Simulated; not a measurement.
## Charge state 0 of F_Br in KBr (Fm-3m)

Wanted: the geometry of F_Br at charge 0 in KBr (Fm-3m), and the states that it brings. We take a cell of 64 host atoms with 1 Br taken out and 1 F put in.

Method: plane-wave PAW DFT, PBE; relaxation and single points of a defect supercell.

## Step 1: The starting structure

The cell holds 64 atoms: 32 K, 31 Br and 1 F. Its edges and angles: a = 13.402 Å, b = 13.402 Å, c = 13.402 Å, α = 90.0°, β = 90.0°, γ = 90.0°. It derives from KBr (space group Fm-3m). Nearest the centre at fractional (0.250, 0.500, 0.500): F31 at 0.00 Å, K28 at 3.35 Å, K27 at 3.35 Å, K12 at 3.35 Å, K19 at 3.35 Å, K25 at 3.35 Å, K57 at 3.35 Å, Br24 at 4.74 Å.

Coordinates:

```xyz
64
Lattice="13.4017 0.0000 0.0000 0.0000 13.4017 0.0000 0.0000 0.0000 13.4017" Properties=species:S:1:pos:R:3 pbc="T T T"
K     0.0000    0.0000    0.0000
K     0.0000    3.3504    3.3504
K     3.3504    0.0000    3.3504
K     3.3504    3.3504    0.0000
Br    0.0000    0.0000    3.3504
Br    0.0000    3.3504    0.0000
Br    3.3504    0.0000    0.0000
Br    3.3504    3.3504    3.3504
K     0.0000    0.0000    6.7009
K     0.0000    3.3504   10.0513
K     3.3504    0.0000   10.0513
K     3.3504    3.3504    6.7009
Br    0.0000    0.0000   10.0513
Br    0.0000    3.3504    6.7009
Br    3.3504    0.0000    6.7009
Br    3.3504    3.3504   10.0513
K     0.0000    6.7009    0.0000
K     0.0000   10.0513    3.3504
K     3.3504    6.7009    3.3504
K     3.3504   10.0513    0.0000
Br    0.0000    6.7009    3.3504
Br    0.0000   10.0513    0.0000
Br    3.3504    6.7009    0.0000
Br    3.3504   10.0513    3.3504
K     0.0000    6.7009    6.7009
K     0.0000   10.0513   10.0513
K     3.3504    6.7009   10.0513
K     3.3504   10.0513    6.7009
Br    0.0000    6.7009   10.0513
Br    0.0000   10.0513    6.7009
F     3.3504    6.7009    6.7009
Br    3.3504   10.0513   10.0513
K     6.7009    0.0000    0.0000
K     6.7009    3.3504    3.3504
K    10.0513    0.0000    3.3504
K    10.0513    3.3504    0.0000
Br    6.7009    0.0000    3.3504
Br    6.7009    3.3504    0.0000
Br   10.0513    0.0000    0.0000
Br   10.0513    3.3504    3.3504
K     6.7009    0.0000    6.7009
K     6.7009    3.3504   10.0513
K    10.0513    0.0000   10.0513
K    10.0513    3.3504    6.7009
Br    6.7009    0.0000   10.0513
Br    6.7009    3.3504    6.7009
Br   10.0513    0.0000    6.7009
Br   10.0513    3.3504   10.0513
K     6.7009    6.7009    0.0000
K     6.7009   10.0513    3.3504
K    10.0513    6.7009    3.3504
K    10.0513   10.0513    0.0000
Br    6.7009    6.7009    3.3504
Br    6.7009   10.0513    0.0000
Br   10.0513    6.7009    0.0000
Br   10.0513   10.0513    3.3504
K     6.7009    6.7009    6.7009
K     6.7009   10.0513   10.0513
K    10.0513    6.7009   10.0513
K    10.0513   10.0513    6.7009
Br    6.7009    6.7009   10.0513
Br    6.7009   10.0513    6.7009
Br   10.0513    6.7009    6.7009
Br   10.0513   10.0513   10.0513
```

The host's dielectric constants go in as inputs: 2.50 for the electrons alone, 5.66 with the ions, from a response run on this crystal (DFPT, PBE) at that run's own cell.

The cell's shortest repeat is 13.4 Å.

## Step 2: Geometry, PBE

Each atom starts 0.03 Å or so off its site in a random direction: a symmetric start keeps its symmetry, and would miss off-centre moves and Jahn–Teller distortions. Forces are taken at the zone centre alone.

Contents of q0.relax_smeared/input.yaml:

```yaml
crystal:
  lattice:
    - [6.70085131, 0.0, 0.0]
    - [0.0, 6.70085131, 0.0]
    - [0.0, 0.0, 6.70085131]
  atoms:
    - { symbol: K, position: [0.0, 0.0, 0.0] }
    - { symbol: K, position: [0.0, 0.5, 0.5] }
    - { symbol: K, position: [0.5, 0.0, 0.5] }
    - { symbol: K, position: [0.5, 0.5, 0.0] }
    - { symbol: Br, position: [0.0, 0.0, 0.5] }
    - { symbol: Br, position: [0.0, 0.5, 0.0] }
    - { symbol: Br, position: [0.5, 0.0, 0.0] }
    - { symbol: Br, position: [0.5, 0.5, 0.5] }
  supercell: [2, 2, 2]
  defects: [{ substitution: { at: 30, symbol: F } }]
basis:
  ecutwfc: 420
  xc_grid: 2
hamiltonian:
  xc: pbe
  pseudopotentials: { kind: paw, paw: { folder: soft_1 } }
kpoints:
  mp_grid: { grid: [1, 1, 1] }
scf:
  occupations: { method: fermi_dirac, width: 0.01 }
  max_iter: 60
output:
  forces: true
  charged_corrections: { epsilon: 2.5, static_epsilon: 5.66 }
relax:
  f_tol: 0.008
  max_steps: 80
  random_displacement: { amplitude: 0.03, seed: 5 }
checkpoint:
  write: "../q0.relax_smeared.run"
  compress: false
  write_wavefunctions: true
  write_every: 100000
```

Launch:

```
$ dft run input.yaml --threads 4 --pin off --max-ram 7536MiB --backend cpu --events-out ev --progress --plain --runs-dir out
```

Numbers of over 12 decimals in the logs are rounded to 6 here.

Log:

```text
[... repeated set-up lines and file paths are left out, and long positions are rounded to six places ...]
Engine: dft, aarch64-unknown-linux-gnu
Pseudopotentials: kind: paw
Pseudopotential: K, paw, valence charge 9, recommended cutoff 420 eV (normal), soft_1/K.paw
Pseudopotential: Br, paw, valence charge 7, recommended cutoff 420 eV (normal), soft_1/Br.paw
Pseudopotential: F, paw, valence charge 7, recommended cutoff 420 eV (normal), soft_1/F.paw
Functional definition: PBE
  parameter kappa = 0.804
  parameter beta = 0.066725
  exchange = pbe_x(kappa = kappa, mu = beta*pi^2/3)
  correlation = pbe_c(beta = beta)
Crystal: 64 atoms, lattice volume = 2407.021 Å³
Basis set: ecut = 420 eV, 47089 PW (Γ), exchange–correlation on 180×180×180 points (8 copies of the dense FFT grid, shifted against one another)
Bands: 320, of which v1, the nominal top of the filled ones, is band 256 counted from 1 (255 counted from 0)
Symmetry: 1 space group operations
k-points: 1
Non-local potential: K, projectors of the file, l = 0: 3, l = 1: 2, l = 2: 2
Non-local potential: Br, projectors of the file, l = 0: 2, l = 1: 2, l = 2: 2
Non-local potential: F, projectors of the file, l = 0: 2, l = 1: 2, l = 2: 1
PAW form: soft (Blöchl's): semilocal exchange-correlation on the pseudo side does not see the compensation charge
PAW one-centre angular grid: K, 110 points (default); XC on 64 Gauss nodes
PAW one-centre angular grid: Br, 110 points (default); XC on 64 Gauss nodes
PAW one-centre angular grid: F, 110 points (default); XC on 64 Gauss nodes
Initial density: superposition of atomic densities (chi_scale 0.1, normalization cell, long waves kept (reshape's long-wave potential 0.30 eV rms))
Initial wavefunctions: pseudopotential atomic-orbital guess
Functional: x = pbe(κ = 0.804, μ = 0.219515), c = pbe(β = 0.066725)
SCF iter   1: F=—  HF=-136460.086170 eV  |F-HF|=—  |Δ(HF+E_count)|=         —  Δρ=1.01e-1  dr2=4.49e2  ethr=3.10e-3  ⟨swp⟩=9.0  Hψ=1538  notcnv=0  defer=12
preconditioner: auto → Resta (q_TF=auto, 2.108 Å⁻¹)  ε∞=3.8  [insulator: Δε(μ)=0.048 eV  Ē_g=6.243 eV  σ=0.010 eV  W_gap=0.57  n_scr=388 (ndim 8)  ℏωp=10.5 eV  f_vac=0.000  D(μ)=136.67/eV (n_scr^D=1356)  ε∞_Penn≈3.8]
SCF iter   2: F=—  HF=-136446.993069 eV  |F-HF|=—  |Δ(HF+E_count)|=    1.31e1  Δρ=7.41e-2  dr2=9.24e1  ethr=3.10e-3  ⟨swp⟩=19.0  Hψ=3546  notcnv=0  defer=50
SCF iter   3: F=—  HF=-136417.756541 eV  |F-HF|=—  |Δ(HF+E_count)|=    2.92e1  Δρ=3.21e-2  dr2=2.70e1  ethr=3.10e-3  ⟨swp⟩=7.0  Hψ=902  notcnv=0  defer=59
SCF iter   4: F=—  HF=-136408.099389 eV  |F-HF|=—  |Δ(HF+E_count)|=    9.66e0  Δρ=7.89e-3  dr2=1.72e0  ethr=3.10e-3  ⟨swp⟩=6.0  Hψ=835  notcnv=0  defer=58
SCF iter   5: F=—  HF=-136408.380330 eV  |F-HF|=—  |Δ(HF+E_count)|=   2.81e-1  Δρ=9.60e-3  dr2=2.19e0  ethr=3.35e-4  ⟨swp⟩=12.0  Hψ=1197  notcnv=0  defer=57
SCF iter   6: F=—  HF=-136407.814708 eV  |F-HF|=—  |Δ(HF+E_count)|=   5.66e-1  Δρ=9.11e-4  dr2=1.20e-1  ethr=3.35e-4  ⟨swp⟩=5.0  Hψ=602  notcnv=0  defer=57
SCF iter   7: F=—  HF=-136407.802048 eV  |F-HF|=—  |Δ(HF+E_count)|=   1.27e-2  Δρ=5.31e-4  dr2=3.97e-2  ethr=2.34e-5  ⟨swp⟩=7.0  Hψ=399  notcnv=0  defer=57
SCF iter   8: F=—  HF=-136407.793514 eV  |F-HF|=—  |Δ(HF+E_count)|=   8.53e-3  Δρ=3.85e-4  dr2=9.47e-3  ethr=7.75e-6  ⟨swp⟩=7.0  Hψ=510  notcnv=0  defer=58
SCF iter   9: F=—  HF=-136407.790806 eV  |F-HF|=—  |Δ(HF+E_count)|=   2.71e-3  Δρ=8.94e-5  dr2=1.41e-3  ethr=1.85e-6  ⟨swp⟩=2.0  Hψ=599  notcnv=0  defer=57
SCF iter  10: F=—  HF=-136407.790292 eV  |F-HF|=—  |Δ(HF+E_count)|=   5.13e-4  Δρ=2.84e-5  dr2=2.41e-5  ethr=2.76e-7  ⟨swp⟩=3.0  Hψ=502  notcnv=0  defer=57
SCF iter  11: F=-136407.790317 eV  HF=-136407.790316 eV  |F-HF|=3.38e-7  |Δ(HF+E_count)|=   2.38e-5  Δρ=6.96e-6  dr2=1.36e-6  ethr=3.13e-10  ⟨swp⟩=3.0  Hψ=1107  notcnv=0
SCF 1 converged in 11 iterations: F = -136407.790317 eV  dr2 = 1.36e-6
  greatest PAW one-centre occupation: 0.987 electrons in one spin orbital (limit 2), on the K atom at site 49 (counted from 0), in its partial waves of l = 0
relax step   1: F+E_penalty+E_count = -136407.79031651 eV  Δ(F+E_penalty+E_count) = +0.000e0 eV  max|allowed force component| = 3.061e-1 eV/Å  Δτ_max = 0.0000 Å  (11 SCF iters, dr2 threshold 1.60e-6 eV, accepted)
[... the SCF cycles and remarks between the steps are left out from here to the last step ...]
relax step   2: F+E_penalty+E_count = -136407.98391738 eV  Δ(F+E_penalty+E_count) = -1.936e-1 eV  max|allowed force component| = 1.483e-1 eV/Å  Δτ_max = 0.1407 Å  (6 SCF iters, dr2 threshold 5.86e-6 eV, accepted)
relax step   3: F+E_penalty+E_count = -136408.06717853 eV  Δ(F+E_penalty+E_count) = -8.326e-2 eV  max|allowed force component| = 1.941e-2 eV/Å  Δτ_max = 0.1648 Å  (7 SCF iters, dr2 threshold 1.37e-6 eV, accepted)
relax step   4: F+E_penalty+E_count = -136408.06816251 eV  Δ(F+E_penalty+E_count) = -9.840e-4 eV  max|allowed force component| = 1.852e-2 eV/Å  Δτ_max = 0.0290 Å  (7 SCF iters, accepted)
relax step   5: F+E_penalty+E_count = -136408.06902642 eV  Δ(F+E_penalty+E_count) = -8.639e-4 eV  max|allowed force component| = 1.672e-2 eV/Å  Δτ_max = 0.0139 Å  (6 SCF iters, accepted)
relax step   6: F+E_penalty+E_count = -136408.07017592 eV  Δ(F+E_penalty+E_count) = -1.149e-3 eV  max|allowed force component| = 2.218e-2 eV/Å  Δτ_max = 0.0267 Å  (6 SCF iters, dr2 threshold 2.28e-7 eV, accepted)
relax step   7: F+E_penalty+E_count = -136408.07188348 eV  Δ(F+E_penalty+E_count) = -1.708e-3 eV  max|allowed force component| = 2.842e-2 eV/Å  Δτ_max = 0.0283 Å  (6 SCF iters, dr2 threshold 4.01e-7 eV, accepted)
relax step   8: F+E_penalty+E_count = -136408.08312431 eV  Δ(F+E_penalty+E_count) = -1.124e-2 eV  max|allowed force component| = 4.342e-2 eV/Å  Δτ_max = 0.1372 Å  (6 SCF iters, dr2 threshold 8.08e-7 eV, accepted)
relax step   9: F+E_penalty+E_count = -136408.08257630 eV  Δ(F+E_penalty+E_count) = +5.480e-4 eV  max|allowed force component| = 1.735e-1 eV/Å  Δτ_max = 0.1936 Å  (6 SCF iters, dr2 threshold 1.89e-6 eV, rejected (line search))
relax step  10: F+E_penalty+E_count = -136408.09304333 eV  Δ(F+E_penalty+E_count) = -9.919e-3 eV  max|allowed force component| = 3.577e-2 eV/Å  Δτ_max = 0.0968 Å  (8 SCF iters, accepted)
relax step  11: F+E_penalty+E_count = -136408.10384404 eV  Δ(F+E_penalty+E_count) = -1.080e-2 eV  max|allowed force component| = 3.559e-2 eV/Å  Δτ_max = 0.0984 Å  (6 SCF iters, dr2 threshold 8.68e-7 eV, accepted)
relax step  12: F+E_penalty+E_count = -136408.11189807 eV  Δ(F+E_penalty+E_count) = -8.054e-3 eV  max|allowed force component| = 5.677e-2 eV/Å  Δτ_max = 0.1463 Å  (7 SCF iters, dr2 threshold 8.59e-7 eV, accepted)
relax step  13: F+E_penalty+E_count = -136408.11596016 eV  Δ(F+E_penalty+E_count) = -4.062e-3 eV  max|allowed force component| = 1.862e-2 eV/Å  Δτ_max = 0.0389 Å  (5 SCF iters, dr2 threshold 3.19e-6 eV, accepted)
relax step  14: F+E_penalty+E_count = -136408.11796474 eV  Δ(F+E_penalty+E_count) = -2.005e-3 eV  max|allowed force component| = 7.027e-3 eV/Å  Δτ_max = 0.0603 Å  (7 SCF iters, accepted)
relax step  15: F+E_penalty+E_count = -136408.11819267 eV  Δ(F+E_penalty+E_count) = -2.279e-4 eV  max|allowed force component| = 9.444e-3 eV/Å  Δτ_max = 0.0638 Å  (7 SCF iters, accepted)
SCF iter   1: F=—  HF=-136408.119357 eV  |F-HF|=—  |Δ(HF+E_count)|=         —  Δρ=4.29e-4  dr2=3.25e-3  ethr=5.92e-6  ⟨swp⟩=5.0  Hψ=863  notcnv=0  defer=57
SCF iter   2: F=—  HF=-136408.118213 eV  |F-HF|=—  |Δ(HF+E_count)|=   1.14e-3  Δρ=1.73e-4  dr2=4.18e-4  ethr=6.35e-7  ⟨swp⟩=2.0  Hψ=594  notcnv=0  defer=57
SCF iter   3: F=—  HF=-136408.118104 eV  |F-HF|=—  |Δ(HF+E_count)|=   1.09e-4  Δρ=5.19e-5  dr2=3.00e-5  ethr=8.16e-8  ⟨swp⟩=2.0  Hψ=481  notcnv=0  defer=57
SCF iter   4: F=—  HF=-136408.118327 eV  |F-HF|=—  |Δ(HF+E_count)|=   2.23e-4  Δρ=2.54e-5  dr2=7.46e-6  ethr=5.86e-9  ⟨swp⟩=2.0  Hψ=521  notcnv=0  defer=57
SCF iter   5: F=—  HF=-136408.118328 eV  |F-HF|=—  |Δ(HF+E_count)|=   2.54e-7  Δρ=7.43e-6  dr2=6.55e-7  ethr=1.46e-9  ⟨swp⟩=2.0  Hψ=454  notcnv=0  defer=57
SCF iter   6: F=-136408.118328 eV  HF=-136408.118328 eV  |F-HF|=2.24e-8  |Δ(HF+E_count)|=   5.32e-7  Δρ=1.32e-6  dr2=3.67e-8  ethr=1.25e-11  ⟨swp⟩=2.0  Hψ=1066  notcnv=0
SCF 16 converged in 6 iterations: F = -136408.118328 eV  dr2 = 3.67e-8
relax step  16: F+E_penalty+E_count = -136408.11832819 eV  Δ(F+E_penalty+E_count) = -1.355e-4 eV  max|allowed force component| = 5.732e-3 eV/Å  Δτ_max = 0.0178 Å  (6 SCF iters, accepted)
NSCF: frozen V_eff on 1 k-points
the band table was solved once a step of the walk had ended and its energy, with any forces and stress, was formed, with the checks that follow a solve (1313 applications of the Hamiltonian). They found nothing against the state; [...]
SCF converged after 6 iterations
Free energy (F): -136408.118328 eV
Harris-Foulkes:  -136408.118328 eV  (|F-HF|=2.24e-8)
Internal energy: -136408.118328 eV  (E = F + TS)
E sigma→0 (E₀):  -136408.118328 eV
Fermi energy:    2.855557 eV
--- Per-component energies (eV) ---
  E_band       = -4485.864136
  E_kinetic    = 12448.704051
  E_local      = -27581.204686  (includes V_loc(G=0)·N_el)
  E_nonlocal   = 2081.096508
  E_hartree    = 9264.158488
  E_xc         = -10539.303096
  E_vxc        = -8795.961000  (∫ρ·V_xc dr)
  E_paw        = -96950.629700  (= ΣΔE_a)
  E_vpaw       = -1166.813477  (= ΣTr[D̂ρ^β])
  E_aug_tail   = 0.000506  (compensation charges beyond the density's cutoff)
  E_ewald      = -25130.940400
  E_smearing   = -0.000000  (= −TS)
  E_closure    = -0.000000  (closes the sum)
  Σ components = -136408.118328   (vs F -136408.118328, Δ=0.00e0)
--- Forces (eV/Å), atoms counted from 1 ---
  atom   1  K     -0.00009375    -0.00024018     0.00008337
  atom   2  K     -0.00113576    -0.00061679    -0.00074427
  [... 9 atoms left out ...]
  atom  12  K      0.00223356     0.00573134     0.00085658
  [... 1 atom left out ...]
  atom  14  Br     0.00155948    -0.00021298    -0.00035269
  [... 4 atoms left out ...]
  atom  19  K      0.00202661     0.00132780    -0.00092892
  [... 4 atoms left out ...]
  atom  24  Br    -0.00117347     0.00048392    -0.00031490
  atom  25  K     -0.00210932     0.00090382     0.00107813
  [... 1 atom left out ...]
  atom  27  K      0.00238037     0.00198207    -0.00235376
  atom  28  K      0.00260964    -0.00162434     0.00130462
  [... 1 atom left out ...]
  atom  30  Br    -0.00004495     0.00011085    -0.00057536
  atom  31  F     -0.00059244    -0.00490628    -0.00132693
  [... 25 atoms left out ...]
  atom  57  K     -0.00529873     0.00157251     0.00126487
  [... 7 atoms left out ...]
  max |Σ_I F_I| component: 1.10e-4 eV/Å
--- Band table (eV) ---
  k-point 0: bands = ["-27.3650", "-27.3636", "-27.3621", "-27.1998", [... 312 left out ...] "8.3923", "8.4287", "8.6491", "8.6495"]
--- Relaxed structure (16 steps of the walk, 15 accepted, 0 SCFs on fresh bases) ---
  F+E_penalty+E_count = -136408.11832819 eV   max|allowed force component| = 5.732e-3 eV/Å
  atoms:
    - { symbol: K, position: [0.000543, 6.627226573341697e-5, -0.000283] }
    - { symbol: K, position: [0.000453, 0.249735, 0.250121] }
    [... 9 atoms left out ...]
    - { symbol: K, position: [0.253058, 0.279463, 0.502812] }
    [... 1 atom left out ...]
    - { symbol: Br, position: [0.001500, 0.254067, 0.499920] }
    [... 4 atoms left out ...]
    - { symbol: K, position: [0.250034, 0.499932, 0.243823] }
    [... 4 atoms left out ...]
    - { symbol: Br, position: [0.249722, 0.747461, 0.252349] }
    - { symbol: K, position: [-0.005918, 0.499958, 0.499766] }
    [... 1 atom left out ...]
    - { symbol: K, position: [0.253017, 0.496889, 0.720024] }
    - { symbol: K, position: [0.250004, 0.756406, 0.499758] }
    [... 1 atom left out ...]
    - { symbol: Br, position: [0.002612, 0.747486, 0.499382] }
    - { symbol: F, position: [0.276744, 0.473352, 0.526400] }
    [... 25 atoms left out ...]
    - { symbol: K, position: [0.470556, 0.496914, 0.502763] }
    [... 7 atoms left out ...]
```

Elapsed: 3.6 min, on 4 threads of Arm Neoverse V2, shared host; peak memory 2.4 GiB.

Relaxation path:

```tsv
step	energy less that of the first step (eV)	largest force component (eV/Å)
1	0.0000	0.3061
2	-0.1936	0.1483
3	-0.2769	0.0194
4	-0.2778	0.0185
5	-0.2787	0.0167
6	-0.2799	0.0222
7	-0.2816	0.0284
8	-0.2928	0.0434
9	-0.2923	0.1735
10	-0.3027	0.0358
11	-0.3135	0.0356
12	-0.3216	0.0568
13	-0.3256	0.0186
14	-0.3276	0.0070
15	-0.3279	0.0094
16	-0.3280	0.0057
```

Relaxation step 9 was tried and not accepted.

The atoms that moved most (Å, from the sites as typed, ahead of the random displacement, the mean shift of all atoms taken out):

```tsv
atom	dx	dy	dz	length
F31	0.357	-0.357	0.357	0.619
K27	0.039	-0.042	-0.399	0.403
K57	-0.396	-0.042	0.040	0.400
K12	0.040	0.395	0.041	0.399
K28	-0.001	0.086	0.000	0.086
K25	-0.080	-0.001	0.000	0.080
K19	-0.001	-0.001	-0.080	0.080
Br62	-0.055	-0.020	0.002	0.059
```

The largest force component ends at 0.0057 eV/Å, within the tolerance of 0.008 eV/Å. The energy fell by 0.33 eV, counted from the randomly displaced start.

Neighbours of F31 at the end:

```tsv
atom	distance (Å)
K27	2.633
K57	2.636
K12	2.637
K19	3.821
K25	3.822
K28	3.827
Br61	4.265
Br46	4.266
Br16	4.267
```

[end of part 1 of 2]

[Logs are printed without paths, hosts, clocks, repeated set-up lines and the standing remarks that a program may print on its own settings, such as how far it seeks lower states.]

[Hosts, paths, dates, database ids (printed as entryN), source tags and the programs' standing remarks are cut or masked in the printed files.]

[A defect's name tells the site on which it was built; relaxed atoms can leave that site.]

[For some hosts the program warned that the k-mesh of the response run may be too coarse for force constants and the static dielectric constant; such warnings are not shown here.]
